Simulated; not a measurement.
Computed results, one entry a study.

```cif
data_cssi
_symmetry_space_group_name_H-M 'I4_1/acd:1'
_symmetry_Int_Tables_number 142
_cell_length_a 11.4172
_cell_length_b 11.4172
_cell_length_c 18.5828
_cell_angle_alpha 90.000
_cell_angle_beta 90.000
_cell_angle_gamma 90.000
_cell_volume 2422.31
loop_
_atom_site_label
_atom_site_type_symbol
_atom_site_symmetry_multiplicity
_atom_site_Wyckoff_symbol
_atom_site_fract_x
_atom_site_fract_y
_atom_site_fract_z
_atom_site_occupancy
Cs1 Cs 16 e 0.25000 0.64101 0.12500 1
Cs2 Cs 16 f 0.62037 0.62037 0.25000 1
Si1 Si 32 g 0.05637 0.91017 0.04573 1
_calc_subject 'The energy per atom of CsSi (I4_1/acd)'
_calc_method 'plane-wave PAW DFT, r2SCAN; relaxation of a reference phase for chemical potentials; PAW set soft_1'
_calc_program 'unnamed code'
_calc_settings 'cutoff 500 eV, 4×4×4 k-mesh, smearing width 0.01 eV, PAW set soft 1'
_calc_cost '1 run, 3.8 min in all on 4 threads of Intel Xeon Platinum 8375C at 2.90GHz (Ice Lake), shared host (the runs of this entry)'
_calc_formation_energy_from_cs_bcc_and_si_diamond '-0.153 eV/atom'
_calc_volume_per_atom_start_and_end '37.91 and 37.85 Å³'
_calc_cell_vectors_at_the_end_lengths '12.309, 12.309, 12.309 Å'
```

[Logs are printed without paths, hosts, clocks, repeated set-up lines and the standing remarks that a program may print on its own settings, such as how far it seeks lower states.]

[Hosts, paths, dates, database ids (printed as entryN), source tags and the programs' standing remarks are cut or masked in the printed files.]
